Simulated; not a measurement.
# The complex V_Mg-H in MgS (F-43m) at charge −1, part 2 of 2

How does the lattice of MgS (F-43m) respond to V_Mg-H at charge −1, and which states lie at the filling edge? The model is a cell of 54 host atoms with 1 Mg taken out and 1 H put in.

Plane-wave PAW DFT, PBEsol; relaxation and single points of a defect supercell at fixed charge in a uniform background.

So far. Step 2 (Relaxing the atoms, PBEsol): Neighbours of the added atoms: H54: S30 1.38, S35 2.71, Mg25 3.11 Å.

## (3) Single point on the relaxed structure

Level of this step: plane-wave PAW DFT, PBEsol; single point of a charged defect supercell on the structure relaxed with PBEsol.

This run also reports how far each state near the gap is spread, and the spin density at the nuclei.

The input, qm1_M2.point/input.yaml:

```yaml
crystal:
  checkpoint: "../qm1_M2.relax.run"
  host: checkpoint
total_charge: -1
basis:
  ecutwfc: 420
  xc_grid: 2
hamiltonian:
  xc: pbesol
kpoints:
  mp_grid: { grid: [1, 1, 1], shift: [0.25, 0.25, 0.25] }
magnetization:
  spin_polarized: true
  initial_magnetization: 2
  spin_locking: { lock_magnetization: hard }
scf:
  occupations: { method: fermi_dirac, width: 0.01 }
  max_iter: 80
output:
  forces: true
  eigenvalues: true
  charged_corrections:
    epsilon: 4.14
    static_epsilon: 6.69
    defect_position: [0.333333, 0.666667, 0.666667]
  eigenstates: { localisation: true }
  populations: true
  efg: {}
  band_densities: [{ bands: [v1, v1] }, { bands: [c1, c1] }]
  write_density: true
  write_potential: true
  volumetric_format: npy
  elf: true
checkpoint:
  read: "../qm1_M2.relax.run"
  write: "../qm1_M2.point.run"
  compress: false
  write_wavefunctions: false
  write_every: 100000
```

Command:

```
$ dft run input.yaml --threads 4 --pin off --max-ram 6594MiB --backend cpu --events-out ev --progress --plain --runs-dir out
```

Numbers of over 12 decimals in the logs are rounded to 6 here.

Log:

```text
[...]
crystal.checkpoint: the structure is that of <dir>, a `relax` run, at its step 9: its result, under pbesol at a charge of -1 e; 54 atoms read, 0 with a starting moment; crystal.structure_sha256 for this input is
[...]
Crystal: 54 atoms, lattice volume = 1218.435 Å³
Basis set: ecut = 420 eV, 23589 PW (Γ), exchange–correlation on 162×162×162 points (8 copies of the dense FFT grid, shifted against one another)
Bands: 267, of which v1, the nominal top of the filled ones, is band 212 counted from 1 (211 counted from 0)
Symmetry: 1 space group operations
[...]
k-points: 1
[...]
Stability of the state it starts from, as read at its close in the collinear treatment: not read negative (Ritz values of 1 − χ₀K, real part plus size of imaginary part, from 1.0 to 1.2, by its mixing steps under no symmetry); [...]
Starting moments: Σ|m| = 2 μB on 54 of 54 sites; this step starts from the density that it was given
[...]
iter 1 solved again at ethr=7.71e-10 eV; its pass at ethr=3.10e-3 eV (dr2=3.27e-6 eV) is discarded
[...]
SCF iter   6: F=-73684.668320 eV  HF=-73684.668320 eV  |F-HF|=4.37e-10  |Δ(HF+E_count)|=  9.60e-10  Δρ=1.48e-7 (↑8.06e-8 ↓1.48e-7)  dr2=1.05e-9  dr2_m=5.10e-11  M=2.000 μB ∫|m|=2.048 μB  ethr=1.08e-11  ⟨swp⟩=6.5  Hψ=2221  notcnv=0
SCF 1 converged in 6 iterations: F = -73684.668320 eV  dr2 = 1.05e-9
[...]
SCF converged after 6 iterations
[...]
Magnetization: 2.0000 μB (213.0000 up, 211.0000 down)
Absolute magnetization: 2.0472 μB (∫|ρ↑−ρ↓|, with the PAW one-centre terms)
[...]
Per-site moments (μB) at R_I (Å): [(0.00479746, 1.007490), (0.00775687, 1.006891), (0.00519185, 1.007768), [... 51 left out ...]
Free energy (F): -73684.668320 eV
[...]
Internal energy: -73684.668099 eV  (E = F + TS)
E sigma→0 (E₀):  -73684.668209 eV
Entropy (-TS):   -0.000221 eV (-0.004 meV/atom)
Fermi energy:    5.029700 (↑ 6.897159, ↓ 3.409208) eV
[...]
--- Forces (eV/Å), atoms counted from 1 ---
  atom   1  Mg    -0.00001572     0.00096483     0.00053722
  atom   2  S     -0.00045005    -0.00237294    -0.00255217
  [... 10 atoms left out ...]
  atom  13  Mg    -0.00314448    -0.00524322     0.00013424
  [... 4 atoms left out ...]
  atom  18  S      0.00470863     0.00199566    -0.00873662
  [... 4 atoms left out ...]
  atom  23  Mg    -0.00288159     0.00152705    -0.00021793
  [... 6 atoms left out ...]
  atom  30  S      0.00233313    -0.00885981     0.01305447
  atom  31  Mg     0.00014449    -0.00161445    -0.00392073
  [... 2 atoms left out ...]
  atom  34  S     -0.00096244     0.00578321    -0.00398547
  atom  35  S      0.00078093     0.00531421     0.00280583
  [... 14 atoms left out ...]
  atom  50  Mg     0.00301264    -0.00834223    -0.00185148
  [... 1 atom left out ...]
  atom  52  Mg     0.00317858    -0.00425615    -0.00169385
  [... 1 atom left out ...]
  atom  54  H     -0.00276646     0.00622982    -0.00625484
  max |Σ_I F_I| component: 3.20e-6 eV/Å
--- PAW observables at the nuclei: V_zz in 10²¹ V/m², potentials from the cell's mean, atoms counted from 1 ---
  [... 24 lines on atoms farther from the defect left out ...]
  atom  13  Mg V_zz =    +0.495442   η = 0.6189   by run symmetry: allowed
            electrostatic potential = -1098.357387 V   contact ρ = 7763.600583 e/Å³   contact ρ_s (e/Å³): all electrons +0.154033, valence +0.154197
  [... 8 lines on atoms farther from the defect left out ...]
  atom  18  S  V_zz =    +9.288031   η = 0.0848   by run symmetry: allowed
[...]
atom  23  Mg V_zz =    -0.932593   η = 0.3708   by run symmetry: allowed
[...]
atom  30  S  V_zz =   +13.501098   η = 0.0059   by run symmetry: allowed
[...]
atom  31  Mg V_zz =    -0.913108   η = 0.1175   by run symmetry: allowed
[...]
atom  34  S  V_zz =    +9.649212   η = 0.0790   by run symmetry: allowed
[...]
atom  35  S  V_zz =    -1.696946   η = 0.8335   by run symmetry: allowed
[...]
atom  50  Mg V_zz =    +0.508347   η = 0.5728   by run symmetry: allowed
[...]
atom  52  Mg V_zz =    -0.895214   η = 0.1305   by run symmetry: allowed
[...]
atom  54  H  V_zz =    +1.768980   η = 0.0149   by run symmetry: allowed
[...]
--- Charged-cell corrections in eV (Makov–Payne, q = -1.000 e, ε = 4.140 of the electrons, 6.690 with the ions) ---
[...]
E_corr1          = +0.470284  (monopole, q²α_M/2εL)
  F Makov-Payne    = n/a  (the rows are of the electrons' constant alone; dft place-levels tells what screens the charge)
[...]
--- Band table (eV) ---
[...]
--- Löwdin populations: 54 sites ---
  site symbol       q [e]    m [muB]
     0     Mg      8.6153     0.0234
     1      S      7.2974     0.0123
  [... 10 atoms left out ...]
    12     Mg      8.6129     0.0192
  [... 4 atoms left out ...]
    17      S      7.0584     0.3974
  [... 4 atoms left out ...]
    22     Mg      8.6223     0.0248
  [... 6 atoms left out ...]
    29      S      6.7641     0.0181
    30     Mg      8.6209     0.0212
  [... 2 atoms left out ...]
    33      S      7.0513     0.4125
    34      S      7.2365     0.0470
  [... 14 atoms left out ...]
    49     Mg      8.6123     0.0192
  [... 1 atom left out ...]
    51     Mg      8.6209     0.0214
  [... 1 atom left out ...]
    53      H      0.8329     0.0057
  spilling = 0.007844 (of n_electrons = 424.000000)
--- Band densities, each state counted as filled ---
  window                                       electrons  max residual (eV)  cut levels
  bands: [v1, v1]                    1.000000 + 1.000000             8.8e-7           0
  bands: [c1, c1]                    1.000000 + 1.000000             1.1e-5           0
```

Wall time 40 s (4 threads of Arm Neoverse V2, shared host); peak memory 3.3 GiB; 2.6 min of CPU time.

From eigenstates.tsv, first k-point; energies on the run's zero. The participation number counts the atoms that a state is spread over, of 54; bands count from 0.

| spin | band | energy (eV) | occupation | participation | largest share on | share |
| --- | --- | --- | --- | --- | --- | --- |
| down | 205 | 2.782 | 1.00 | 20.5 | S35 | 0.12 |
| down | 206 | 2.819 | 1.00 | 24.2 | S35 | 0.10 |
| down | 207 | 2.853 | 1.00 | 21.7 | S35 | 0.13 |
| down | 208 | 2.984 | 1.00 | 10.0 | S35 | 0.25 |
| down | 209 | 2.995 | 1.00 | 9.8 | S35 | 0.27 |
| down | 210 | 3.344 | 1.00 | 4.4 | S35 | 0.42 |
| down | 211 | 3.474 | 0.00 | 4.1 | S34 | 0.35 |
| down | 212 | 6.666 | 0.00 | 53.1 | Mg29 | 0.02 |
| down | 213 | 7.305 | 0.00 | 47.9 | Mg9 | 0.03 |
| down | 214 | 7.315 | 0.00 | 49.8 | Mg9 | 0.03 |
| down | 215 | 7.326 | 0.00 | 49.5 | Mg44 | 0.03 |
| up | 207 | 2.820 | 1.00 | 22.6 | S35 | 0.11 |
| up | 208 | 2.889 | 1.00 | 18.1 | S34 | 0.13 |
| up | 209 | 2.981 | 1.00 | 9.8 | S35 | 0.27 |
| up | 210 | 3.057 | 1.00 | 11.4 | S35 | 0.19 |
| up | 211 | 3.199 | 1.00 | 3.1 | S35 | 0.56 |
| up | 212 | 6.585 | 1.00 | 53.1 | Mg29 | 0.02 |
| up | 213 | 7.213 | 0.00 | 47.5 | Mg25 | 0.03 |
| up | 214 | 7.224 | 0.00 | 49.7 | Mg9 | 0.03 |
| up | 215 | 7.238 | 0.00 | 49.3 | Mg15 | 0.03 |
| up | 216 | 7.633 | 0.00 | 49.9 | Mg40 | 0.03 |
| up | 217 | 7.641 | 0.00 | 48.0 | S30 | 0.04 |

Under PBEsol at one point at (¼, ¼, ¼), the highest filled state is spin up, spread over 53 of 54 atoms, and the lowest empty one, 3.11 eV below it, is spin down, spread over 4 of 54 atoms.

Löwdin populations of the atoms near the centre, and their excess over far atoms of the same element, which can also hold differences between inequivalent host sites (the log counts sites from 0):

| atom | distance from the centre (Å) | electrons | excess |
| --- | --- | --- | --- |
| H54 | 1.23 | 0.833 | - |
| S35 | 2.21 | 7.236 | -0.052 |
| S18 | 2.58 | 7.058 | -0.230 |
| S30 | 2.58 | 6.764 | -0.525 |
| S34 | 2.62 | 7.051 | -0.237 |
| Mg31 | 3.88 | 8.621 | 0.004 |
| Mg52 | 3.89 | 8.621 | 0.004 |
| Mg23 | 3.89 | 8.622 | 0.006 |

The largest moments in the atoms' spheres: S34 0.25, S18 0.25, S49 0.07, S35 0.03, S20 0.02, S32 0.02 μB.

Contact couplings A = (2/3) μ0 ge μB gN μN ρs / (2S h), for each element's most abundant magnetic isotope:

| atom | isotope | distance from the centre (Å) | contact spin density (e/Å³) | A (MHz) |
| --- | --- | --- | --- | --- |
| S24 | 33S | 6.15 | 1.14 | 29.0 |
| S10 | 33S | 7.32 | 1.13 | 28.8 |
| S8 | 33S | 4.68 | 1.07 | 27.2 |
| S45 | 33S | 4.68 | 1.07 | 27.1 |
| S41 | 33S | 6.15 | 1.06 | 27.1 |
| S20 | 33S | 6.14 | 1.06 | 27.0 |
| S39 | 33S | 7.32 | 1.03 | 26.3 |
| S2 | 33S | 7.31 | 1.03 | 26.2 |
| S43 | 33S | 7.32 | 1.03 | 26.1 |
| S28 | 33S | 4.67 | 1.02 | 26.0 |

Spin density in the ac plane at fractional y = 0.667, through the centre, with atoms of Mg within 0.45 Å of it.

Ten even steps from '0' (-0.22 × 1e-2 e/Å³) to '9' (4.54 × 1e-2 e/Å³), each cell a mean:
```
0000000000000000000000000000000000
0000000000000000000000000000000000
1100000000000000000000000000000011
2100010000001100000000000000000011
2100442100000100000000000000000001
1001796310000000000000000000000000
0001587410000000111000000000000000
0000133210000000011000000000000000
0000011100000000000000000000000000
0000000000001100000000000000000000
0000000000012321100000000000000000
0000000000124775210000000000000000
0000000000013798410000000000000000
0000000000000133100000000000000000
0000000000000000000000000000000000
0000000000000001221100000000000000
0000000000000001111100000000000000
0000000000000000000000000000000000
0000000000000000000000011110000000
0000000000000000000000012110000000
0000000000000000000000011100000000
0000000000000000000000000000111000
0000000000000000000000000001221100
0000000000000000000000000000111000
```
Columns run along a (12.0 Å), rows up along c (12.0 Å). Atoms in or near the plane, at fractional coordinates: Mg at (0.00, 0.00), Mg at (0.00, 0.33), Mg at (0.00, 0.66), Mg at (0.34, 0.99), Mg at (0.33, 0.33), Mg at (0.67, 0.00), Mg at (0.67, 0.34), Mg at (0.65, 0.67).

ELF in the ac plane at fractional y = 0.667, through the centre, with atoms of Mg within 0.45 Å of it. It is the smooth field of the valence electrons, not physical close to the nuclei.

Values, 13 rows by 16 columns, each cell a mean:
```
0.28 0.12 0.20 0.20 0.10 0.27 0.23 0.17 0.26 0.11 0.21 0.27 0.09 0.22 0.15 0.14
0.58 0.59 0.36 0.05 0.19 0.50 0.50 0.42 0.14 0.07 0.38 0.57 0.55 0.24 0.06 0.30
0.75 0.86 0.80 0.30 0.14 0.71 0.86 0.81 0.58 0.10 0.38 0.81 0.83 0.73 0.23 0.24
0.32 0.73 0.81 0.53 0.05 0.29 0.78 0.86 0.74 0.18 0.26 0.42 0.80 0.82 0.31 0.24
0.35 0.17 0.39 0.29 0.04 0.03 0.18 0.49 0.55 0.17 0.29 0.26 0.24 0.43 0.22 0.24
0.32 0.33 0.20 0.04 0.05 0.21 0.25 0.13 0.06 0.06 0.23 0.36 0.36 0.13 0.05 0.16
0.74 0.83 0.73 0.31 0.10 0.56 0.79 0.75 0.42 0.09 0.44 0.80 0.82 0.64 0.18 0.25
0.42 0.81 0.83 0.60 0.10 0.29 0.77 0.86 0.80 0.16 0.21 0.55 0.83 0.83 0.36 0.15
0.32 0.30 0.61 0.49 0.22 0.32 0.27 0.62 0.67 0.22 0.33 0.29 0.40 0.62 0.30 0.30
0.24 0.14 0.13 0.10 0.07 0.22 0.16 0.13 0.15 0.10 0.16 0.22 0.12 0.12 0.08 0.11
0.71 0.79 0.60 0.17 0.13 0.59 0.76 0.66 0.26 0.07 0.42 0.76 0.77 0.46 0.10 0.26
0.56 0.83 0.83 0.60 0.08 0.43 0.82 0.83 0.73 0.14 0.23 0.74 0.84 0.82 0.35 0.11
0.27 0.48 0.76 0.60 0.19 0.28 0.39 0.75 0.74 0.21 0.33 0.28 0.66 0.76 0.37 0.30
```
Columns run along a (12.0 Å), rows up along c (12.0 Å). Atoms in or near the plane, at fractional coordinates: Mg at (0.00, 0.00), Mg at (0.00, 0.33), Mg at (0.00, 0.66), Mg at (0.34, 0.99), Mg at (0.33, 0.33), Mg at (0.67, 0.00), Mg at (0.67, 0.34), Mg at (0.65, 0.67).

Valence density in the ac plane at fractional y = 0.667, through the centre, with atoms of Mg within 0.45 Å of it. It is the smooth field of the valence electrons, not physical close to the nuclei.

Ten steps, logarithmic in the rise over the least value, from '0' (0 e/Å³) to '9' (23 e/Å³), each cell a mean:
```
8840000001699510000003786100000015
2320000000135310000000133100000000
1111000000001110000000011100000000
1122100000011221100000011211000000
1222210000012232210000012222100000
1122221000001233221000011222210000
4111211000000122221136631122211146
9611110000000011111138983011111169
9730000000000000000004884000000027
3310000000000000000000122000000001
0111000000000000000000011110000000
1122100000000111000000011221000000
1122221000001122110000012222110000
0122221100001222221000011222211000
4111221113541122221115641122211146
9621111114897211111116995111111159
8730000001698410000002787200000026
2310000000034200000000122100000000
0111000000001110000000011110000000
1122110000001121100000011221000000
1122221000001222210000012222110000
0122222100001223221000011222211000
5211221111331112221115531122211136
9721111113797211111127995111111158
```
Columns run along a (12.0 Å), rows up along c (12.0 Å). Atoms in or near the plane, at fractional coordinates: Mg at (0.00, 0.00), Mg at (0.00, 0.33), Mg at (0.00, 0.66), Mg at (0.34, 0.99), Mg at (0.33, 0.33), Mg at (0.67, 0.00), Mg at (0.67, 0.34), Mg at (0.65, 0.67).

From the caveats of place-levels on the PBEsol run of this state at one point at (¼, ¼, ¼), each cut to its opening words:

- charge −1 (2 μB): how wide its charge is, is not read beside other atoms or cores, and a band state would take no correction
- charge −1 (2 μB): its alignment with the host at atomic sites is doubtful: the mean over the far sites moves by -0.0853 eV from their farther parts to their nearer, more than [...]
- charge −1 (2 μB): its moments are held at its close (magnetization.spin_locking), by a field of 1.555 eV a Bohr magneton, and its energy and levels are of the state that this [...]

## (4) What came out

```json
{
 "charge": "−1",
 "total moment": "2.00 μB, locked in the input",
 "energy over the lowest state of this charge, uncorrected": "3.02 eV",
 "energy gained in the first finished relaxation of this state as set up": "1.76 eV, from the start as set up",
 "largest displacement from the places given at the start": "0.35 Å",
 "atoms nearest to the centre": "H 1.23, S 2.21, S 2.58, S 2.58, S 2.62, Mg 3.88, Mg 3.89, Mg 3.89 Å",
 "highest filled state at the first k-point": "spin up, spread over 53 of 54 atoms",
 "lowest empty state at the first k-point": "3.11 eV below it, spin down, spread over 4 of 54 atoms"
}
```

In words: At charge −1 the cell relaxes by 1.76 eV from its start (a figure that depends in part on that start) in its first finished relaxation; after the last one (PBEsol) atoms stand up to 0.35 Å from the places given at the start; at the first k-point the highest filled state is spread over 53 of 54 atoms and the lowest empty one lies 3.11 eV below it. place-levels (PBEsol) holds charge −1 at 0 μB (lowest) and 2 μB (2.95 eV over the lowest), and puts (0/−1) at 0.91 eV above the valence top, with a gap of 3.31 eV. Another run of this charge, with another spin or start, lies 3.02 eV lower under PBEsol at one point at (¼, ¼, ¼), so this is not the ground state. The energy fell by 1.758 eV from the randomly displaced start; against the sites as typed, H54 ends farthest off, by 0.35 Å, once the mean shift is taken out. Under PBEsol the spin or a carrier reads as spread out; as far as it is, those hyperfine couplings shrink as the cell grows and aren't those of a centre alone. Limits: one k-point off the zone centre stands for the whole zone; PBEsol makes the gap too small and tends to spread out bound carriers.

[Logs are printed without paths, hosts, clocks, repeated set-up lines and the standing remarks that a program may print on its own settings, such as how far it seeks lower states.]

[Hosts, paths, dates, database ids (printed as entryN), source tags and the programs' standing remarks are cut or masked in the printed files.]

[A defect's name tells the site on which it was built; relaxed atoms can leave that site.]

[For some hosts the program warned that the k-mesh of the response run may be too coarse for force constants and the static dielectric constant; such warnings are not shown here.]
